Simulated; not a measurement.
# Screened interactions in LiMnO2 (C2/m)

How strongly is the local Coulomb interaction screened in LiMnO2 (C2/m)?

Calculated with an electronic-structure code; non-magnetic LDA, then constrained RPA, plane waves, PAW.

**1. Set-up**

Symmetry: C2/m, No. 12, monoclinic system. The conventional cell has a = 5.441 Å, b = 2.810 Å, c = 5.358 Å, α = 90.00°, β = 116.23°, γ = 90.00°. Li has 6 O at 2.09 to 2.26 Å nearest. Nearest to Mn lie 6 O at 1.92 to 2.33 Å. Nearest to O lie 3 Mn at 1.92 to 2.33 Å and 3 Li at 2.09 to 2.26 Å. Farther neighbours and most contacts between anions are not listed.

The cell and positions are those that the Materials Project relaxed with its own functionals (PBE, PBE+U or r2SCAN), kept fixed. The program's search for lower electronic states was switched off, so nothing shows that the state found is the lowest. The default PAW set here is soft_2. Its files were made with PBE.

**2. LDA bands and orbital weights**

This step: DFT, LDA, plane waves, PAW.

Input file input.yaml:

```yaml
crystal:
  lattice:
    - [1.95366162, -0.03321969, -2.35719492]
    - [-0.03321969, 1.95366162, -2.35719492]
    - [2.10909034, 2.10909034, 4.45078854]
  atoms:
    - { symbol: Li, position: [0.5, 0.5, 0.5] }
    - { symbol: Mn, position: [0.0, 0.0, 0.0] }
    - { symbol: O, position: [0.72637246, 0.72637246, 0.23376538] }
    - { symbol: O, position: [0.27362754, 0.27362754, 0.76623462] }
kpoints:
  mp_grid: { grid: [8, 8, 8] }
  band_path:
    path:
      - [[0.0, 0.0, 0.0], [-0.33286236, 0.33286236, 0.0]]
      - [[-0.66713764, -0.33286236, 0.0], [-0.5, -0.5, 0.0], [0.0, 0.0, 0.0], [-0.5, -0.5, 0.5], [-0.70432254, -0.29567746, 0.5]]
      - [[-0.29567746, 0.29567746, 0.5], [0.0, 0.0, 0.5], [0.0, 0.0, 0.0]]
      - [[-0.5, 0.0, 0.5], [0.0, 0.0, 0.0], [-0.5, 0.0, 0.0]]
    npoints: 10
hamiltonian:
  xc: lda
scf:
  occupations: { method: gaussian, width: 0.08 }
  n_extra_bands: 19
  max_iter: 150
  lower_state_search: "off"
output:
  eigenvalues: true
  fatbands: true
  write_density: true
  write_potential: true
  elf: true
  volumetric_format: npy
```

On the command line:

```bash
> dft run input.yaml --threads 8 --pin off --max-ram 14745MiB --backend cpu --events-out ev --progress --plain --runs-dir out
```

Numbers of over 12 decimals in the logs are rounded to 6 here.

The program printed:

```text
scf.n_extra_bands = 19 over 15 filled bands (N_el = 30.0): the run solves 34 bands
Engine: dft, aarch64-unknown-linux-gnu
Pseudopotentials: kind: paw
Pseudopotential: Li, paw, valence charge 3, recommended cutoff 420 eV (normal), Li.paw
Pseudopotential: Mn, paw, valence charge 15, recommended cutoff 420 eV (normal), Mn.paw
Pseudopotential: O, paw, valence charge 6, recommended cutoff 420 eV (normal), O.paw
Functional definition: SPW92
  exchange = slater_x
  correlation = pw_c
Crystal: 4 atoms, lattice volume = 36.739 Å³
Basis set: ecut = 420 eV, 715 PW (Γ)
Bands: 34, of which v1, the nominal top of the filled ones, is band 15 counted from 1 (14 counted from 0)
Symmetry: 4 space group operations
Space group: C2/m (ITA 12), of the structure as read, at distance tolerance 3.3e-5 Å
k-points: 150 of 512
Non-local potential: Li, projectors of the file, l = 0: 3, l = 1: 2, l = 2: 1
Non-local potential: Mn, projectors of the file, l = 0: 3, l = 1: 2, l = 2: 3, l = 3: 1
Non-local potential: O, projectors of the file, l = 0: 2, l = 1: 2, l = 2: 1
PAW form: soft (Blöchl's): semilocal exchange-correlation on the pseudo side does not see the compensation charge
PAW frozen core: Mn, regenerated for the run's functional, and the local potential with it (the file was generated under x = pbe(κ = 0.804, μ = 0.219515), c = pbe(β = 0.066725))
PAW frozen core: O, regenerated for the run's functional, and the local potential with it (the file was generated under x = pbe(κ = 0.804, μ = 0.219515), c = pbe(β = 0.066725))
PAW one-centre angular grid: Li, 110 points (default); XC on 64 Gauss nodes
PAW one-centre angular grid: Mn, 590 points (default); XC on 64 Gauss nodes
PAW one-centre angular grid: O, 110 points (default); XC on 64 Gauss nodes
Initial density: superposition of atomic densities (neutral atoms: chi_scale 0, normalization atom), corrected by the library's trained network
Initial wavefunctions: pseudopotential atomic-orbital guess
Functional: x = slater, c = lda
SCF iter   1: F=—  HF=-5154.505712 eV  |F-HF|=—  |Δ(HF+E_count)|=         —  Δρ=3.31e-2  dr2=2.76e-1  ethr=1.77e-3  ⟨swp⟩=5.1  Hψ=21012  notcnv=0  defer=665
preconditioner: auto → Kerker (q_TF=auto, 2.638 Å⁻¹)  [metal: Δε(μ)=0.012 eV  Ē_g=22.397 eV  σ=0.080 eV  W_gap=0.08  n_scr=16 (ndim 8)  ℏωp=27.4 eV  f_vac=0.000  D(μ)=6.66/eV (n_scr^D=116)]
SCF iter   2: F=—  HF=-5154.465562 eV  |F-HF|=—  |Δ(HF+E_count)|=   4.01e-2  Δρ=1.78e-2  dr2=7.84e-2  ethr=9.20e-4  ⟨swp⟩=2.0  Hψ=7253  notcnv=0  defer=1256
SCF iter   3: F=—  HF=-5154.456242 eV  |F-HF|=—  |Δ(HF+E_count)|=   9.32e-3  Δρ=1.33e-2  dr2=3.38e-2  ethr=2.61e-4  ⟨swp⟩=2.0  Hψ=3852  notcnv=0  defer=1528
SCF iter   4: F=—  HF=-5154.451095 eV  |F-HF|=—  |Δ(HF+E_count)|=   5.15e-3  Δρ=3.06e-3  dr2=2.43e-3  ethr=1.13e-4  ⟨swp⟩=1.0  Hψ=3405  notcnv=0  defer=1528
SCF iter   5: F=—  HF=-5154.450777 eV  |F-HF|=—  |Δ(HF+E_count)|=   3.18e-4  Δρ=1.69e-3  dr2=4.03e-4  ethr=8.08e-6  ⟨swp⟩=1.0  Hψ=3405  notcnv=0  defer=1528
SCF iter   6: F=—  HF=-5154.450690 eV  |F-HF|=—  |Δ(HF+E_count)|=   8.74e-5  Δρ=6.30e-4  dr2=5.60e-5  ethr=1.34e-6  ⟨swp⟩=1.2  Hψ=3436  notcnv=0  defer=1528
SCF iter   7: F=—  HF=-5154.450684 eV  |F-HF|=—  |Δ(HF+E_count)|=   5.66e-6  Δρ=1.79e-4  dr2=1.11e-5  ethr=1.87e-7  ⟨swp⟩=1.0  Hψ=3406  notcnv=0  defer=1528
SCF iter   8: F=—  HF=-5154.450683 eV  |F-HF|=—  |Δ(HF+E_count)|=   7.53e-7  Δρ=5.70e-5  dr2=2.70e-6  ethr=3.71e-8  ⟨swp⟩=1.1  Hψ=3498  notcnv=0  defer=1528
SCF iter   9: F=—  HF=-5154.450683 eV  |F-HF|=—  |Δ(HF+E_count)|=   4.79e-7  Δρ=2.00e-5  dr2=1.99e-7  ethr=9.00e-9  ⟨swp⟩=1.4  Hψ=3774  notcnv=0  defer=1528
SCF iter  10: F=-5154.450683 eV  HF=-5154.450683 eV  |F-HF|=2.84e-8  |Δ(HF+E_count)|=   4.90e-8  Δρ=1.33e-5  dr2=3.85e-8  ethr=3.33e-10  ⟨swp⟩=7.4  Hψ=20692  notcnv=0
SCF 1 converged in 10 iterations: F = -5154.450683 eV  dr2 = 3.85e-8
  greatest PAW one-centre occupation: 1.000 electrons in one spin orbital (limit 2), on the Li atom at site 0 (counted from 0), in its partial waves of l = 0
NSCF: frozen V_eff on 94 k-points
SCF converged after 10 iterations
Free energy (F): -5154.450683 eV
Harris-Foulkes:  -5154.450683 eV  (|F-HF|=2.84e-8)
Internal energy: -5154.424156 eV  (E = F + TS)
E sigma→0 (E₀):  -5154.437419 eV
Entropy (-TS):   -0.026527 eV (-6.632 meV/atom)
Fermi energy:    9.752756 eV
--- Per-component energies (eV) ---
  E_band       = -380.846694
  E_kinetic    = 671.503340
  E_local      = -3211.246260  (includes V_loc(G=0)·N_el)
  E_nonlocal   = 311.540362
  E_hartree    = 1285.427637
  E_xc         = -267.634601
  E_vxc        = -344.424702  (∫ρ·V_xc dr)
  E_paw        = -1552.141968  (= ΣΔE_a)
  E_vpaw       = -379.080500  (= ΣTr[D̂ρ^β])
  E_aug_tail   = 0.004926  (compensation charges beyond the density's cutoff)
  E_ewald      = -2392.455388
  E_core_change = 0.577796  (= ΣΔE_core)
  E_smearing   = -0.026527  (= −TS)
  E_closure    = 0.000000  (closes the sum)
  Σ components = -5154.450683   (vs F -5154.450683, Δ=0.00e0)
--- Band table (eV; the first three rows and the last of 150) ---
  k-point 0: bands = [... 11 lower, 6.8642, 6.9213, 8.7856, 9.0374, 9.6189, 10.3974, 12.1921, 14.0775, ... 15 higher]
  k-point 1: bands = [... 11 lower, 6.8561, 6.8716, 8.8056, 9.0380, 9.6148, 10.4200, 12.1901, 14.2158, ... 15 higher]
  k-point 2: bands = [... 11 lower, 6.8251, 6.8364, 8.8373, 9.0392, 9.5982, 10.4710, 12.1859, 14.5735, ... 15 higher]
  k-point 149: bands = [... 11 lower, 5.9507, 6.3760, 8.9223, 9.6838, 10.0373, 10.8004, 12.0656, 17.4188, ... 15 higher]
```

The job ended after 1.8 s (8 threads of Arm Neoverse V2, shared host; peak memory 0.47 GiB).

Reading the cycles: dr2 is the Hartree energy of the density residual (eV), the measure of convergence; HF is the Harris–Foulkes estimate of the energy, which meets the free energy F at convergence.

Electronic bands along the path, in eV, zero at the Fermi level:

```
     point  band 12  band 13  band 14  band 15  band 16  band 17  band 18  band 19
         Γ    -2.89    -2.83    -0.97    -0.72    -0.13     0.64     2.44     4.32
   halfway    -4.35    -3.56    -0.61    -0.03     0.11     0.28     2.24     6.56
         C    -4.19    -3.88    -0.50     0.00     0.00     0.82     2.14     8.78
jump to C2    -4.19    -3.88    -0.50     0.00     0.00     0.82     2.14     8.78
   halfway    -4.49    -3.42    -0.51    -0.09     0.07     1.08     2.05     7.10
        Y2    -3.69    -3.64    -1.08    -0.07     0.26     1.25     2.53     6.08
   halfway    -3.27    -3.22    -0.77    -0.33     0.17     0.72     2.35     5.82
         Γ    -2.89    -2.83    -0.97    -0.72    -0.13     0.64     2.44     4.32
   halfway    -3.21    -3.16    -0.77    -0.32     0.23     0.63     2.35     5.71
        M2    -3.80    -3.38    -0.83    -0.07     0.28     1.05     2.31     7.67
   halfway    -4.72    -4.24    -0.27     0.05     0.06     1.00     2.08     8.10
         D    -4.54    -4.46    -0.72     0.05     0.15     0.84     2.15     8.24
jump to D2    -4.54    -4.46    -0.72     0.05     0.15     0.84     2.15     8.24
   halfway    -4.27    -3.63    -0.68    -0.27     0.19     0.41     1.77     7.40
         A    -2.99    -2.95    -0.89    -0.71    -0.19     0.78     2.43     5.44
   halfway    -2.93    -2.92    -0.92    -0.71    -0.15     0.72     2.43     4.82
         Γ    -2.89    -2.83    -0.97    -0.72    -0.13     0.64     2.44     4.32
jump to L2    -4.55    -3.78    -1.27    -0.12     0.19     1.11     2.56     5.82
   halfway    -3.80    -3.14    -0.77    -0.08    -0.02     0.57     2.03     5.85
         Γ    -2.89    -2.83    -0.97    -0.72    -0.13     0.64     2.44     4.32
   halfway    -3.78    -3.33    -0.72    -0.04     0.03     0.50     1.98     6.29
        V2    -4.38    -3.73    -1.05    -0.12     0.21     0.90     2.16     8.15
```

Of the projections kept (Mn 3d, O 2p), the largest for each band there; the rest of the weight can lie on other orbitals:

```
point    band 12    band 13     band 14     band 15     band 16     band 17     band 18     band 19
    Γ  O 2p 0.99  O 2p 0.99  Mn 3d 0.96  Mn 3d 1.00  Mn 3d 0.80  Mn 3d 0.54  Mn 3d 0.58  Mn 3d 0.09
    C  O 2p 0.79  O 2p 0.88  Mn 3d 0.94  Mn 3d 0.85  Mn 3d 0.82  Mn 3d 0.74  Mn 3d 0.65   O 2p 0.03
   C2  O 2p 0.79  O 2p 0.88  Mn 3d 0.94  Mn 3d 0.85  Mn 3d 0.82  Mn 3d 0.74  Mn 3d 0.65   O 2p 0.03
   Y2  O 2p 0.98  O 2p 0.98  Mn 3d 0.85  Mn 3d 1.00  Mn 3d 0.88  Mn 3d 0.65  Mn 3d 0.58           -
    Γ  O 2p 0.99  O 2p 0.99  Mn 3d 0.96  Mn 3d 1.00  Mn 3d 0.80  Mn 3d 0.54  Mn 3d 0.58  Mn 3d 0.09
   M2  O 2p 0.96  O 2p 0.98  Mn 3d 0.85  Mn 3d 1.00  Mn 3d 0.86  Mn 3d 0.72  Mn 3d 0.60   O 2p 0.07
```

ELF in the ac plane of the conventional cell at fractional y = 0.500, with atoms of Li and Mn and O within 0.2 Å of it. It is the smooth field of the valence electrons, not physical close to the nuclei.

Ten even steps from '0' (0.03) to '9' (0.98), each cell a mean:
```
100013785113553
100012442157775
100001111575575
000000003775674
000000014788751
540000003677412
960001001332018
821355300000039
115788620000002
157778620000000
366467411100000
377675113210000
367641256420000
123211588410111
```
Columns run along a (5.4 Å), rows up along c (5.4 Å), edges of the conventional cell, whose origin can differ from the input's. Atoms in or near the plane, at fractional coordinates: Li at (0.00, 0.50), Mn at (0.50, 0.00), O at (0.77, 0.77), O at (0.23, 0.23).

Electrostatic potential energy in the ac plane of the conventional cell at fractional y = 0.500, with atoms of Li and Mn and O within 0.2 Å of it. With pseudopotentials it is smooth inside the atoms' cores, unlike the true potential.

Ten even steps from '0' (-43 eV) to '9' (13 eV), each cell a mean:
```
999984001589999
999985225896469
999998779951049
999999999830179
889999999844799
568999999999997
258999999999974
479999999999964
799878999999976
996226999999999
982016999999999
972159865589999
986798510279999
999996100279999
```
Columns run along a (5.4 Å; values clipped at the 3rd and 97th percentile), rows up along c (5.4 Å), edges of the conventional cell, whose origin can differ from the input's. Atoms in or near the plane, at fractional coordinates: Li at (0.00, 0.50), Mn at (0.50, 0.00), O at (0.77, 0.77), O at (0.23, 0.23).

[end of part 1 of 3]

[Paths, hosts, dates, memory and timing lines, banners, echoed tables and standing remarks are left out of the program output.]

[Logs are printed without paths, hosts, clocks, repeated set-up lines and the standing remarks that a program may print on its own settings, such as how far it seeks lower states.]

[Runs of the session that timed out or met a known fault of the program may be left out.]

[Hosts, paths, dates, database ids (printed as entryN), source tags and the programs' standing remarks are cut or masked in the printed files.]
